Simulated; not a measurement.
# Charge state −1 of Sb_Mg in MgF2 (P4_2/mnm), part 2 of 2

Wanted: the geometry of Sb_Mg at charge −1 in MgF2 (P4_2/mnm), and the states that it brings. We take a cell of 72 host atoms with 1 Mg taken out and 1 Sb put in.

Plane-wave PAW DFT, PBEsol; relaxation and single points of a defect supercell at fixed charge in a uniform background.

So far. Step 2 (Relaxation, PBEsol): Among the bonds that opened: F48–Sb68 2.00 to 2.83 Å; F54–Sb68 2.00 to 2.83 Å.

### 3. Single point on the relaxed structure

Level of this step: plane-wave PAW DFT, PBEsol; single point of a charged defect supercell on the structure relaxed with PBEsol; PAW set soft_1.

Defect states can disperse in a cell of this size, so the energy is taken again at a 2×2×2 shifted mesh, on the relaxed structure. This run also reports how far each state near the gap is spread.

The sampling is now a 2×2×2 shifted mesh.

qm1.point/input.yaml

```yaml
crystal:
  checkpoint: "../qm1.relax.run"
  host: checkpoint
total_charge: -1
basis:
  ecutwfc: 420
  xc_grid: 2
hamiltonian:
  xc: pbesol
  pseudopotentials: { kind: paw, paw: { folder: soft_1 }, xc_functional: pbe }
kpoints:
  mp_grid: { grid: [2, 2, 2], shift: [0.5, 0.5, 0.5] }
scf:
  occupations: { method: fermi_dirac, width: 0.01 }
  max_iter: 100
output:
  forces: true
  eigenvalues: true
  charged_corrections:
    epsilon: [2.03, 2.03, 2.06]
    static_epsilon: [5.73, 5.73, 4.84]
    defect_position: [0.5, 0.5, 0.666667]
  eigenstates: { localisation: true }
  populations: true
  band_densities: [{ bands: [v1, v1] }, { bands: [c1, c1] }]
  write_density: true
  write_potential: true
  volumetric_format: npy
checkpoint:
  read: "../qm1.relax.run"
  write: "../qm1.point.run"
  compress: false
  write_wavefunctions: false
  write_every: 100000
```

Started as:

```sh
$ dft run input.yaml --threads 4 --pin off --max-ram 15073MiB --backend cpu --events-out ev --progress --plain --runs-dir out
```

Numbers of over 12 decimals in the logs are rounded to 6 here.

What it wrote:

```text
[...]
crystal.checkpoint: the structure is that of <dir>, a `relax` run, at its step 16: its result, under pbesol at a charge of -1 e; 72 atoms read, 0 with a starting moment; crystal.structure_sha256 for this input is
[...]
Crystal: 72 atoms, lattice volume = 791.292 Å³
Basis set: ecut = 420 eV, 15483 PW (Γ), exchange–correlation on 128×128×128 points (8 copies of the dense FFT grid, shifted against one another)
Bands: 363, of which v1, the nominal top of the filled ones, is band 291 counted from 1 (290 counted from 0)
Symmetry: 1 space group operations
[...]
k-points: 4 of 8 (time reversal used)
[...]
Stability of the state it starts from, as read at its close in the unpolarized treatment: not read negative (Ritz values of 1 − χ₀K, real part plus size of imaginary part, from 1.1 to 1.7, by its mixing steps under no symmetry)
[...]
iter 1 solved again at ethr=4.68e-8 eV; its pass at ethr=3.10e-3 eV (dr2=2.72e-4 eV) is discarded
[...]
SCF iter   5: F=-88910.595399 eV  HF=-88910.595399 eV  |F-HF|=1.01e-8  |Δ(HF+E_count)|=   1.37e-8  Δρ=2.00e-6  dr2=2.34e-8  ethr=1.72e-11  ⟨swp⟩=12.0  Hψ=10438  notcnv=0
SCF 1 converged in 5 iterations: F = -88910.595399 eV  dr2 = 2.34e-8
[...]
SCF converged after 5 iterations
Free energy (F): -88910.595399 eV
[...]
Internal energy: -88910.595399 eV  (E = F + TS)
E sigma→0 (E₀):  -88910.595399 eV
Fermi energy:    8.703077 eV
[...]
--- Forces (eV/Å), atoms counted from 1 ---
  atom   1  Mg    -0.00319391    -0.00025620    -0.00165653
  atom   2  Mg     0.00125076    -0.00119191     0.00093458
  [... 12 atoms left out ...]
  atom  15  F      0.00822178     0.01023543    -0.00134640
  [... 12 atoms left out ...]
  atom  28  F     -0.00376233     0.00244619     0.01249905
  [... 5 atoms left out ...]
  atom  34  F     -0.00046305     0.00958389    -0.01996650
  [... 13 atoms left out ...]
  atom  48  F     -0.00321205     0.00526651    -0.00112964
  [... 4 atoms left out ...]
  atom  53  F     -0.00242749    -0.00330735    -0.00076728
  atom  54  F     -0.00929860     0.00640568    -0.00350170
  [... 1 atom left out ...]
  atom  56  Mg    -0.00154971     0.00293191    -0.00878826
  [... 5 atoms left out ...]
  atom  62  Mg     0.00123587    -0.00111255     0.00136848
  [... 5 atoms left out ...]
  atom  68  Sb     0.00334016    -0.02559869     0.01284174
  [... 2 atoms left out ...]
  atom  71  F     -0.01574942    -0.00191783     0.00283365
  [... 1 atom left out ...]
  max |Σ_I F_I| component: 2.20e-5 eV/Å
[...]
F Makov-Payne    = n/a  (the rows are of the electrons' constant alone; dft place-levels tells what screens the charge)
[...]
--- Band table (eV) ---
[...]
[... further k-points left out ...]
--- Löwdin populations: 72 sites ---
  site symbol       q [e]
     0     Mg      8.3467
     1     Mg      8.3461
  [... 12 atoms left out ...]
    14      F      7.6975
  [... 12 atoms left out ...]
    27      F      7.6641
  [... 5 atoms left out ...]
    33      F      7.6650
  [... 13 atoms left out ...]
    47      F      7.7732
  [... 4 atoms left out ...]
    52      F      7.7785
    53      F      7.7729
  [... 1 atom left out ...]
    55     Mg      8.3489
  [... 5 atoms left out ...]
    61     Mg      8.3488
  [... 5 atoms left out ...]
    67     Sb     14.4694
  [... 2 atoms left out ...]
    70      F      7.6737
  [... 1 atom left out ...]
  spilling = 0.004370 (of n_electrons = 582.000000)
--- Band densities, each state counted as filled ---
  window                                       electrons  max residual (eV)  cut levels
  bands: [v1, v1]                               2.000000             1.8e-9           0
  bands: [c1, c1]                               2.000000             2.8e-4           0
```

It took 98 s on 4 threads of Arm Neoverse V1, shared host; peak memory 5 GiB.

Under PBEsol at a 2×2×2 shifted mesh the largest force component on this structure is 0.03 eV/Å.

States next to the filling edge at the first k-point, on the run's own zero (eigenstates.tsv). The participation number counts the atoms that a state is spread over, of 72; bands count from 0.

| spin | band | energy (eV) | occupation | participation | largest share on | share |
| --- | --- | --- | --- | --- | --- | --- |
| both | 285 | 2.463 | 2.00 | 8.0 | F48 | 0.24 |
| both | 286 | 2.582 | 2.00 | 4.0 | F48 | 0.37 |
| both | 287 | 2.694 | 2.00 | 3.4 | F54 | 0.45 |
| both | 288 | 2.715 | 2.00 | 3.9 | F48 | 0.41 |
| both | 289 | 3.839 | 2.00 | 6.5 | Sb68 | 0.29 |
| both | 290 | 7.999 | 2.00 | 3.7 | Sb68 | 0.50 |
| both | 291 | 9.403 | 0.00 | 5.8 | Sb68 | 0.37 |
| both | 292 | 9.520 | 0.00 | 5.7 | Sb68 | 0.38 |
| both | 293 | 10.354 | 0.00 | 46.1 | Sb68 | 0.10 |
| both | 294 | 11.404 | 0.00 | 55.5 | F58 | 0.03 |
| both | 295 | 11.480 | 0.00 | 53.0 | F63 | 0.04 |

Under PBEsol at the first k-point of a 2×2×2 shifted mesh, the highest filled state is spread over 4 of 72 atoms, and the lowest empty one, 1.40 eV above it, is spread over 6 of 72 atoms.

Löwdin populations of the atoms near the centre, and their excess over far atoms of the same element, which can also hold differences between inequivalent host sites (the log counts sites from 0):

| atom | distance from the centre (Å) | electrons | excess |
| --- | --- | --- | --- |
| Sb68 | 0.65 | 14.469 | - |
| F15 | 2.17 | 7.698 | -0.081 |
| F71 | 2.26 | 7.674 | -0.104 |
| F48 | 2.39 | 7.773 | -0.005 |
| F54 | 2.39 | 7.773 | -0.005 |
| F28 | 2.48 | 7.664 | -0.114 |
| F34 | 2.49 | 7.665 | -0.113 |
| Mg62 | 3.15 | 8.349 | 0.002 |

Smooth density of the highest filled band in the ab plane at fractional z = 0.667, through the centre, with atoms of Mg and F and Sb within 0.45 Å of it.

Values in Å⁻³, 13 rows by 16 columns, each cell a mean:
```
0.00 0.00 0.00 0.00 0.02 0.02 0.00 0.00 0.00 0.00 0.00 0.00 0.00 0.00 0.00 0.00
0.00 0.00 0.00 0.00 0.02 0.15 0.01 0.00 0.00 0.00 0.00 0.00 0.00 0.00 0.00 0.00
0.00 0.00 0.00 0.00 0.01 0.02 0.02 0.02 0.01 0.00 0.00 0.00 0.00 0.00 0.00 0.00
0.00 0.01 0.01 0.00 0.03 0.08 0.13 0.11 0.04 0.00 0.03 0.02 0.00 0.00 0.00 0.00
0.00 0.02 0.07 0.02 0.04 0.14 0.21 0.12 0.03 0.00 0.03 0.05 0.00 0.00 0.00 0.00
0.00 0.00 0.00 0.00 0.02 0.06 0.06 0.14 0.07 0.07 0.01 0.00 0.00 0.00 0.00 0.00
0.00 0.00 0.00 0.00 0.00 0.00 0.02 0.14 0.23 0.14 0.03 0.00 0.00 0.00 0.00 0.00
0.00 0.00 0.00 0.00 0.01 0.03 0.02 0.09 0.12 0.06 0.01 0.00 0.00 0.00 0.00 0.00
0.00 0.00 0.00 0.01 0.04 0.08 0.01 0.01 0.02 0.01 0.00 0.00 0.00 0.00 0.00 0.00
0.00 0.00 0.00 0.00 0.00 0.00 0.00 0.00 0.00 0.00 0.00 0.00 0.00 0.00 0.00 0.00
0.00 0.00 0.00 0.00 0.00 0.00 0.00 0.00 0.00 0.00 0.00 0.00 0.00 0.00 0.00 0.00
0.00 0.00 0.00 0.00 0.00 0.00 0.00 0.00 0.00 0.00 0.00 0.00 0.00 0.00 0.00 0.00
0.00 0.00 0.00 0.00 0.00 0.00 0.00 0.00 0.00 0.00 0.00 0.00 0.00 0.00 0.00 0.00
```
Columns run along a (9.3 Å), rows up along b (9.3 Å). Atoms in or near the plane, at fractional coordinates: Mg at (0.01, 0.00), F at (0.31, 0.36), F at (0.15, 0.15), Mg at (0.00, 0.50), F at (0.32, 0.89), F at (0.13, 0.66), Mg at (0.50, 0.00), F at (0.85, 0.34), F at (0.66, 0.15), Sb at (0.46, 0.56), F at (0.86, 0.86), F at (0.67, 0.67).

Smooth density of the lowest empty band in the ab plane at fractional z = 0.667, through the centre, with atoms of Mg and F and Sb within 0.45 Å of it.

Ten steps, logarithmic in the rise over the least value, from '0' (0.00 Å⁻³) to '9' (0.12 Å⁻³), each cell a mean:
```
22222222222222222222222222
22222223332222222222222222
22222223542222222222222222
22222222322222222222233222
22222222222233322222223222
22222222222333322223222222
22222222223333323443322222
22344223333344435873322222
22344223343024434653222222
22233233440786443332222222
22222233451897343222222222
22222233453564333222222222
22222223344323333222222222
22222223333333322222222222
22222224652332222222223222
22222234642222222222223322
22222233322222222222222222
22222223322222222222222222
22222222222222222222222222
22233222222222222322222222
22223222222222223322222222
22222222222222222222222222
22222222222222222222222222
22222222222222222222222222
```
Columns run along a (9.3 Å), rows up along b (9.3 Å). Atoms in or near the plane, at fractional coordinates: Mg at (0.01, 0.00), F at (0.31, 0.36), F at (0.15, 0.15), Mg at (0.00, 0.50), F at (0.32, 0.89), F at (0.13, 0.66), Mg at (0.50, 0.00), F at (0.85, 0.34), F at (0.66, 0.15), Sb at (0.46, 0.56), F at (0.86, 0.86), F at (0.67, 0.67).

Valence density in the ab plane at fractional z = 0.667, through the centre, with atoms of Mg and F and Sb within 0.45 Å of it. It is the smooth field of the valence electrons, not physical close to the nuclei.

Ten steps, logarithmic in the rise over the least value, from '_' (0 e/Å³) to '@' (24 e/Å³), each cell a mean:
```
%%##::______..::----..--##%%++______________....::##
--::________::++##**--..::::..__________..--==--::::
__________..--**%%##==..______________..--**##**--..
____________::++**++--..______________..--##%%##--..
____________..::--::..________________..::==**++::__
____........____....____________..::::....::::..____
__..--++++::..____........____..==****--..__________
__::**%%##==..__....::::::....::**%%##++..__________
__::**####==..__..::--==++==::::++##**==..__________
....--++==::..__..::==##%%**--::::----::____________
**--......______..::++%%%%##==......____________::**
@@**..____________..==**##**--..________________==@@
%%++..________......::------::..______________..==%%
==..________::====--::........__________..::--::::--
__________..--**##**--..________________::++**++--..
__________..==##%%**--________________..--##%%##--..
__________..::==++==::________________..--**##++::__
______..........::..____________......__..::--::..__
____::====--..________________..--==--..____________
__..==####++::______________..--**##**--____________
__..==##%%**::______________..==##%%**--____________
....--++++==..__________......--++**==::____________
**==..::::..__________::**##==..::::..__________..++
@@%%--________________++@@@@##..________________--%%
```
Columns run along a (9.3 Å), rows up along b (9.3 Å). Atoms in or near the plane, at fractional coordinates: Mg at (0.01, 0.00), F at (0.31, 0.36), F at (0.15, 0.15), Mg at (0.00, 0.50), F at (0.32, 0.89), F at (0.13, 0.66), Mg at (0.50, 0.00), F at (0.85, 0.34), F at (0.66, 0.15), Sb at (0.46, 0.56), F at (0.86, 0.86), F at (0.67, 0.67).

From the caveats of place-levels on the PBEsol run of this state at a 2×2×2 shifted mesh, each cut to its opening words:

- charge −1: its alignment with the host at atomic sites is doubtful: the mean over the far sites moves by +0.0624 eV from their farther parts to their nearer, more than [...]
- charge −1: its displacements don't fall off away from the defect: farther atoms stand 0.041 Å off the host's places

### 4. What came out

| Item | Value |
| --- | --- |
| charge | −1 |
| total moment | none, the run has no spin polarisation |
| energy gained in the first finished relaxation of this state as set up | 5.91 eV, from the randomly displaced start |
| largest displacement from the ideal sites | 0.65 Å |
| neighbours of Sb68 | F 2.21, F 2.22, F 2.23, F 2.32, F 2.83, F 2.83 Å |
| correction by place-levels, image charge and alignment (PBEsol) | 0.09 eV |
| move of Sb68 off its site | 0.65 Å |
| highest filled state at the first k-point | spread over 4 of 72 atoms |
| lowest empty state at the first k-point | 1.40 eV above it, spread over 6 of 72 atoms |

In words: At charge −1 the cell relaxes by 5.91 eV from its start (a figure that depends in part on that start) in its first finished relaxation; after the last one (PBEsol) atoms stand up to 0.65 Å from the ideal sites; at the first k-point the highest filled state is spread over 4 of 72 atoms and the lowest empty one lies 1.40 eV above it. place-levels (PBEsol) holds charge −1 at 0 μB, and puts (0/−1) at 6.32 eV above the valence top, with a gap of 6.89 eV. The energy fell by 5.914 eV from the randomly displaced start; against the sites as typed, Sb68 ends farthest off, by 0.65 Å, once the mean shift is taken out. Sb68 ends 0.65 Å from where it was put, so the defect's name tells the start alone. Against a neutral run at the same places, place-levels reads the difference in charge as narrow (1.31 Å where it is widest against the cell, wide from 1.61 Å); the carrier so read can be that of either run. Limits: PBEsol makes the gap too small and tends to spread out bound carriers; spin–orbit coupling, which can matter with heavy atoms, is left out.

[Logs are printed without paths, hosts, clocks, repeated set-up lines and the standing remarks that a program may print on its own settings, such as how far it seeks lower states.]

[Hosts, paths, dates, database ids (printed as entryN), source tags and the programs' standing remarks are cut or masked in the printed files.]

[A defect's name tells the site on which it was built; relaxed atoms can leave that site.]

[For some hosts the program warned that the k-mesh of the response run may be too coarse for force constants and the static dielectric constant; such warnings are not shown here.]
